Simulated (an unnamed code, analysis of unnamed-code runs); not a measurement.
# Can an added electron hop between Ti atoms in BaTiO3 (R3m)?, part 3 of 3

Question: does an added electron stay on the Ti atom where it is started in BaTiO3 (R3m), and if so, how high is the barrier for a hop to another Ti site nearby? Model: a cell of 60 host atoms.

unnamed code; plane-wave PAW DFT, PBEsol+U; relaxation of all atoms of a supercell at fixed charge in a uniform background.

So far. Step 3 (The electron on the first site): The largest changes of the moments are 0.58 μB on Ti38, 0.03 μB on Ti37 and 0.03 μB on Ti9. The largest part sits on the chosen site. Step 4 (The electron on the second site): The largest changes of the moments are 0.58 μB on Ti7, 0.03 μB on Ti39 and 0.03 μB on Ti8. The largest part sits on the chosen site.

## (5) Points on the line between the two structures

Level of this step: plane-wave PAW DFT, PBEsol+U; single point of a supercell at fixed charge in a uniform background (unnamed code).

All atoms move on the straight line between the two relaxed structures, 1.77 amu^1/2 Å long in mass-weighted terms. Each point starts from the state of the point before, once from either end, so that both localised states can be followed; the midpoint is also started with the carrier shared.

Input file A.x0500/input.yaml:

```yaml
crystal:
  lattice:
    - [-2.81729762, 4.87970257, 6.9248898]
    - [5.63459524, -5.0e-08, 6.92488976]
    - [5.63459524, 9.75940523, 7.0e-08]
  atoms:
    - { symbol: Ba, position: [-0.005454, -0.001319, 0.506356] }
    - { symbol: Ba, position: [-0.006192, 0.333898, 0.172108] }
[... 2 atom lines left out ...]
    - { symbol: Ba, position: [0.493298, 0.500436, 0.255879] }
[... 1 atom line left out ...]
    - { symbol: Ti, position: [0.242015, 0.25202, 0.383197] }
[... 13 atom lines left out ...]
    - { symbol: O, position: [0.247727, 0.749921, 0.368822] }
[... 4 atom lines left out ...]
    - { symbol: O, position: [0.247615, 0.414075, 0.454663] }
[... 11 atom lines left out ...]
    - { symbol: Ti, position: [0.243377, 0.583602, 0.549657], spin: 1.0 }
[... 5 atom lines left out ...]
    - { symbol: O, position: [0.501866, 0.491747, 0.498478] }
[... 15 atom lines left out ...]
    - { symbol: O, position: [0.747207, 0.9129, 0.704135] }
total_charge: -1
basis:
  ecutwfc: 420
  xc_grid: 2
hamiltonian:
  xc: pbesol
  hubbard: { sites: [{ species: Ti, l: d, u_eff: 4.0 }] }
kpoints:
  mp_grid: { grid: [1, 1, 1] }
magnetization:
  spin_polarized: true
  initial_magnetization: 1
  spin_locking: { lock_magnetization: hard }
scf:
  occupations: { method: fermi_dirac, width: 0.01 }
  max_iter: 120
  lower_state_search: "off"
output:
  forces: true
  eigenvalues: true
  eigenstates: { localisation: true }
  write_density: true
  write_potential: true
  volumetric_format: npy
checkpoint:
  read: "../A.x0375.run"
  write: "../A.x0500.run"
  compress: false
  write_wavefunctions: true
  write_every: 100000
```

On the command line:

```console
$ dft run input.yaml --threads 8 --pin off --max-ram 17899MiB --backend cpu --events-out ev --progress --plain --runs-dir out
```

Numbers of over 12 decimals in the logs are rounded to 6 here.

Log:

```text
[...]
Warning: checkpoint.read: the run can stay near the saved state's solution: 60 site(s) moved relative to the saved geometry (max |Δs| = 1.954e-3 fractional); [...]
[...]
Crystal: 60 atoms, lattice volume = 761.604 Å³
Basis set: ecut = 420 eV, 14845 PW (Γ), exchange–correlation on 120×120×160 points (8 copies of the dense FFT grid, shifted against one another)
Bands: 301, of which v1, the nominal top of the filled ones, is band 241 counted from 1 (240 counted from 0)
Symmetry: 1 space group operations
[...]
k-points: 1
[...]
Starting moments: Σ|m| = 1 μB on 1 of 60 sites; this step starts from the density that it was given
[...]
iter 1 solved again at ethr=1.60e-6 eV; its pass at ethr=3.10e-3 eV (dr2=7.70e-3 eV) is discarded
[...]
SCF iter  31: F=—  HF=-120274.001176 eV  |F-HF|=—  |Δ(HF+E_count)|=   3.10e-4  Δρ=6.73e-4 (↑6.73e-4 ↓2.95e-5)  dr2=6.97e-3  dr2_m=7.88e-4  M=1.000 μB ∫|m|=1.736 μB  ethr=2.95e-9  ⟨swp⟩=10.0  Hψ=3735  notcnv=0
[...]
iteration 31: the SCF's residuals had fallen too slowly under its mixing. It goes on by minimising its free energy, and can end on another state than longer mixing would; [...]
SCF iter  32: F=—  HF=-120274.002424 eV  |F-HF|=—  |Δ(HF+E_count)|=   1.25e-3  Δρ=1.10e-4 (↑1.10e-4 ↓7.44e-5)  dr2=3.89e-4  dr2_m=1.17e-5  M=1.000 μB ∫|m|=1.739 μB  ethr=2.95e-9  ⟨swp⟩=15.0  Hψ=4631  notcnv=0
[...]
SCF iter  40: F=-120274.007933 eV  HF=-120274.007933 eV  |F-HF|=6.08e-9  |Δ(HF+E_count)|=  2.91e-11  Δρ=6.02e-7 (↑6.02e-7 ↓3.57e-7)  dr2=7.96e-9  dr2_m=4.41e-10  M=1.000 μB ∫|m|=1.665 μB  ethr=1.65e-12  ⟨swp⟩=6.0  Hψ=3425  notcnv=0
SCF 1 converged in 40 iterations: F = -120274.007933 eV  dr2 = 7.96e-9
[...]
SCF converged after 40 iterations
Stability not told: the SCF's own minimisation came to no verdict on its close; the lowest value that the minimisation read is 4.5e-2 (residual 3.9e-2): no lower mode is shown, and none is ruled out
Magnetization: 1.0000 μB (241.0000 up, 240.0000 down)
Absolute magnetization: 1.6602 μB (∫|ρ↑−ρ↓|, with the PAW one-centre terms)
[...]
Per-site moments (μB) at R_I (Å): [(0.00104177, 1.129886), (0.000603051, 1.128729), (0.000908225, 1.127427), [... 57 left out ...]
Free energy (F): -120274.007933 eV
[...]
Internal energy: -120274.007933 eV  (E = F + TS)
E sigma→0 (E₀):  -120274.007933 eV
Fermi energy:    12.785242 (↑ 12.785255, ↓ 11.710778) eV
[...]
--- Forces (eV/Å), atoms counted from 1 ---
  atom   1  Ba    -0.01964379     0.02021531     0.09449831
  atom   2  Ba    -0.07151846     0.02330085     0.04440306
  atom   3  Ba    -0.04174672    -0.01931341     0.06946703
  [... 1 atom left out ...]
  atom   5  Ba    -0.00613618    -0.10301978    -0.00884830
  [... 1 atom left out ...]
  atom   7  Ti    -0.17779240    -0.39733630    -0.33622471
  [... 13 atoms left out ...]
  atom  21  O      0.04282936     0.56436100    -0.14923412
  [... 4 atoms left out ...]
  atom  26  O      0.28071176     0.28695490     0.11783875
  [... 7 atoms left out ...]
  atom  34  Ba     0.03233574    -0.04013253    -0.12069136
  [... 3 atoms left out ...]
  atom  38  Ti    -0.25722943    -0.49503931    -0.34835477
  [... 5 atoms left out ...]
  atom  44  O      0.22629576    -0.10679856    -0.15352300
  [... 2 atoms left out ...]
  atom  47  O     -0.28599967     0.20624649     0.27494956
  [... 2 atoms left out ...]
  atom  50  O      0.06787025    -0.14376013     0.34265321
  [... 10 atoms left out ...]
  max |Σ_I F_I| component: 1.51e-5 eV/Å
--- Band table (eV) ---
[...]
Occupation matrices written to <dir>
```

It took 2 min on 8 threads of Arm Neoverse V1, shared host; peak memory 2 GiB.

States next to the filling edge at the first k-point, on the run's own zero (eigenstates.tsv). The participation number counts the atoms that a state is spread over, of 60; bands count from 0.

```
spin  band  energy (eV)  occupation  participation  largest share on  share
down   234       10.147        1.00           21.2               O51   0.11
down   235       10.160        1.00           16.3               O49   0.14
down   236       10.189        1.00           37.0               O53   0.05
down   237       10.207        1.00           21.1               O46   0.12
down   238       10.218        1.00           19.9               O14   0.10
down   239       10.254        1.00           16.6               O54   0.10
down   240       13.167        0.00           19.5              Ti11   0.08
down   241       13.267        0.00           15.6              Ti42   0.10
down   242       13.316        0.00           17.4              Ti42   0.10
down   243       13.649        0.00           10.0              Ti37   0.16
down   244       13.760        0.00           12.8              Ti42   0.15
  up   235       10.178        1.00           11.9               O49   0.16
  up   236       10.197        1.00           34.9               O19   0.06
  up   237       10.211        1.00           29.8               O46   0.08
  up   238       10.228        1.00           18.1               O14   0.10
  up   239       10.264        1.00           16.7               O54   0.10
  up   240       12.463        1.00            7.3               Ti7   0.27
  up   241       13.108        0.00           19.7              Ti38   0.09
  up   242       13.232        0.00           20.5              Ti11   0.08
  up   243       13.292        0.00           11.7              Ti11   0.13
  up   244       13.374        0.00            4.7              Ti38   0.34
  up   245       13.673        0.00           14.5              Ti41   0.12
```

Under PBEsol+U (4 eV) at the zone centre alone, the highest filled state is spin up, spread over 7 of 60 atoms, and the lowest empty one, 0.65 eV above it, is spin up, spread over 20 of 60 atoms.

The largest moments in the atoms' spheres: Ti7 0.30, Ti38 0.24, Ti39 0.06, Ti9 0.06, Ti37 0.04, Ti8 0.04 μB.

Spin density in the ab plane at fractional z = 0.455, through the centre, with atoms of Ba and Ti and O within 0.45 Å of it.

Values in units of 1e-2 e/Å³, 13 rows by 16 columns, each cell a mean:
```
 0.0  0.0  0.0  0.0  0.0  0.0  0.0  0.0  0.0  0.0 -0.1 -0.3 -0.2  0.0  0.0  0.0
 0.0  0.0  0.0  0.0  0.0  0.0  0.0  0.0  0.0  0.0  0.0 -0.1 -0.3 -0.1  0.0  0.0
 0.0  0.0  0.0  0.1  0.1  0.0  0.0  0.0  0.0  0.0  0.0  0.0  0.0  0.0  0.0  0.0
 0.0  0.1  0.2  0.2  0.7  0.5  0.2  0.1  0.0  0.0  0.0  0.0  0.0  0.0  0.0  0.0
 0.0  0.3  1.3  2.6  1.0  0.7  0.3  0.1  0.0  0.0  0.0  0.0  0.0  0.0  0.0  0.0
 0.0  0.1  0.8  2.5  2.4  0.3  0.1 -0.2 -0.2  0.0  0.0  0.0  0.0  0.0  0.0  0.0
 0.0  0.0 -0.2 -1.3 -0.4  0.1  0.0 -0.2 -0.6 -0.1  0.2  0.5  0.3  0.0  0.0  0.0
 0.0  0.0 -0.2 -2.9 -4.4 -0.5  0.0  0.0  0.0  0.0  0.2  1.1  1.2  0.1 -0.1 -0.1
-0.6  0.0  0.2  0.5 -0.7 -0.4  0.0  0.0  0.0  0.0  0.0  0.0  0.1  0.0 -0.1 -0.6
-0.5  0.2  0.6  4.4  9.7  2.4  0.4  0.0  0.0  0.0  0.0  0.0  0.0  0.0  0.0 -0.2
 0.0  0.3  1.6  2.0  4.5  3.1  0.8  0.1  0.0  0.0  0.0  0.0  0.0  0.0  0.0  0.0
 0.1  0.2  0.5  1.0  0.4  0.3  0.2  0.1  0.0  0.0  0.0  0.0  0.0  0.0  0.0  0.0
 0.0  0.1  0.0  0.0  0.0  0.0  0.0  0.0  0.0  0.0  0.0  0.0  0.0  0.0  0.1  0.0
```
Columns run along a (8.9 Å), rows up along b (8.9 Å). Atoms in or near the plane, at fractional coordinates: Ba at (0.49, 0.83), Ti at (0.74, 0.42), O at (0.99, 0.33), O at (0.75, 0.91), O at (0.25, 0.41), O at (0.50, 0.49).

Electrostatic potential energy in the ab plane at fractional z = 0.455, through the centre, with atoms of Ba and Ti and O within 0.45 Å of it. With pseudopotentials it is smooth inside the atoms' cores, unlike the true potential.

Ten even steps from '_' (-28 eV) to '@' (15 eV), each cell a mean:
```
__..::**%%@@@@@@@@%%####%%@@@@@@%%--..--@@@@%%**::
----==**%%@@@@@@%%**==--==**%%@@%%::____==@@@@%%**
######%%@@@@@@@@%%++..__..--**@@@@++____::@@@@@@%%
@@@@@@@@@@@@@@@@%%++..______--##@@@@**==++@@@@@@@@
@@@@@@@@@@@@@@@@@@##::______..**%%@@@@@@@@@@@@@@@@
@@@@@@@@@@@@@@@@@@%%++::____::**%%@@@@@@@@@@@@@@@@
@@@@@@@@@@%%@@@@@@@@%%**==--==##%%@@@@@@@@@@%%%%@@
%%@@@@@@@@%%%%%%@@@@@@@@%%####%%@@@@@@@@@@@@%%%%%%
%%%%@@@@@@%%####%%@@@@@@@@@@@@@@@@@@@@@@@@@@%%####
%%%%@@@@@@%%##**##%%@@@@@@@@@@@@@@@@@@@@@@@@@@%%##
%%@@@@@@@@@@%%##%%%%@@##==++@@@@%%####%%@@@@@@@@%%
@@@@@@@@@@##%%%%%%@@@@##::..**%%++----++%%@@@@@@@@
@@@@@@@@**..::**@@@@@@@@++--++##==______==%%@@@@@@
@@@@@@@@**____..##@@@@@@@@%%%%%%==______..++%%@@@@
@@@@@@@@%%::____**@@@@@@@@@@@@@@##::______==%%##**
--%%@@%%%%##====##@@@@@@@@@@@@@@@@**--..::++##==..
..**%%##****##%%@@@@@@@@@@@@@@@@@@@@%%****##%%**..
++##@@##==--++##@@@@@@@@@@@@@@@@@@@@@@@@@@@@@@@@##
@@@@@@%%++----**%%@@@@@@%%%%%%@@@@@@@@@@@@@@@@@@@@
@@@@@@@@##**++**%%@@@@@@@@%%%%@@@@@@@@@@@@@@@@%%@@
##%%@@@@@@%%##%%%%@@@@@@@@@@@@@@@@@@@@@@@@@@%%****
--++%%@@@@@@@@@@@@@@@@@@@@@@@@@@@@@@@@@@@@%%**==::
__::++%%@@@@@@@@@@@@@@@@@@@@@@@@@@@@@@@@@@%%**::__
____--##@@@@@@@@@@@@@@@@@@@@@@@@@@%%%%@@@@@@##--__
```
Columns run along a (8.9 Å; values clipped at the 3rd and 97th percentile), rows up along b (8.9 Å). Atoms in or near the plane, at fractional coordinates: Ba at (0.49, 0.83), Ti at (0.74, 0.42), O at (0.99, 0.33), O at (0.75, 0.91), O at (0.25, 0.41), O at (0.50, 0.49).

Valence density in the ab plane at fractional z = 0.455, through the centre, with atoms of Ba and Ti and O within 0.45 Å of it. It is the smooth field of the valence electrons, not physical close to the nuclei.

Ten steps, logarithmic in the rise over the least value, from '_' (0.0 e/Å³) to '@' (8.8 e/Å³), each cell a mean:
```
****++==..______..::----::..__::==##%%##==::::==++
++++==--..______::--++++==--::::==##@@@@**--..::==
------::..______::==++++++++--::--**%%@@##==::....
__..........____::==++++++++++--::--++##**==::____
______..::::......--++++++++++==....::----::..____
______..------::..::==++++++++==::................
........------::....::--==++==--::............::..
::......::------::......::--::::..::::::....::::::
::::......::----::....::::........::------::::::--
::........::::::::..::====--::....::--==--::::::::
........::::::::....--++****==::::::------::......
____..::==++==--....--++####**--==++**++--::..____
____..--++####**--..::==**##**==++%%@@%%++::......
::....--**%%@@%%++::..::--====--++%%@@@@##==------
==::..::==##@@%%**--..__..::::::--**@@@@%%++==++++
##==::..--++****++--..______......--**##**====**##
##**--::--======--::..________..::::------::--**##
**++--::==++==--::..............::----::....::--++
----::::--++++--::..............::------::....::--
::::....::====--::................::--::::......::
--::....::--==--::....................::....::----
++==::....::------........................::--++++
**++==::....::--::....________..::::::....::==++**
++**++--..__....::......______..--====--::..--++**
```
Columns run along a (8.9 Å), rows up along b (8.9 Å). Atoms in or near the plane, at fractional coordinates: Ba at (0.49, 0.83), Ti at (0.74, 0.42), O at (0.99, 0.33), O at (0.75, 0.91), O at (0.25, 0.41), O at (0.50, 0.49).

Free energies from the first end:

```
started from  fraction  energy (eV)  moment change on Ti38 (μB)  on Ti7 (μB)
  first site         0        0.000                        0.58         0.00
  first site     0.125        0.015                        0.56         0.01
  first site      0.25        0.060                        0.53         0.01
  first site     0.375        0.128                        0.48         0.02
  first site       0.5        0.193                        0.24         0.30
  first site     0.625        0.125                        0.02         0.48
 second site     0.875        0.015                        0.01         0.56
 second site      0.75        0.059                        0.01         0.53
 second site     0.625        0.125                        0.02         0.48
 second site       0.5        0.193                        0.24         0.30
 second site     0.375        0.128                        0.48         0.02
      shared       0.5        0.193                        0.24         0.30
 second site         1        0.000                        0.00         0.58
```

## (6) Summary of results

| Property | Result |
| --- | --- |
| distance of the two sites without the carrier | 3.99 Å |

**Reading.** The highest point of the line lies 0.19 eV above the first end, but there the electron is shared and partly spread further, so this is no barrier of a single pair, which may be higher, and the image-charge term need not cancel. No run compares the localised electron with one spread in the band, so its binding is unknown. The program's search for lower electronic states was switched off in all runs, so that each state is followed; none is shown to be the lowest at its structure. No image-charge correction is applied; it nearly cancels along the line while the charge stays localised. Keep in mind: sampling at the zone centre alone can move energies of charged and open-shell states by tenths of an eV or more in cells of this size; the images are only 8.9 Å apart; gap and trapping depend on the U chosen (Ti d 4.0 eV); spin–orbit coupling, which can matter with heavy atoms, is left out.

[Logs are printed without paths, hosts, clocks, repeated set-up lines and the standing remarks that a program may print on its own settings, such as how far it seeks lower states.]

[Hosts, paths, dates, database ids (printed as entryN), source tags and the programs' standing remarks are cut or masked in the printed files.]
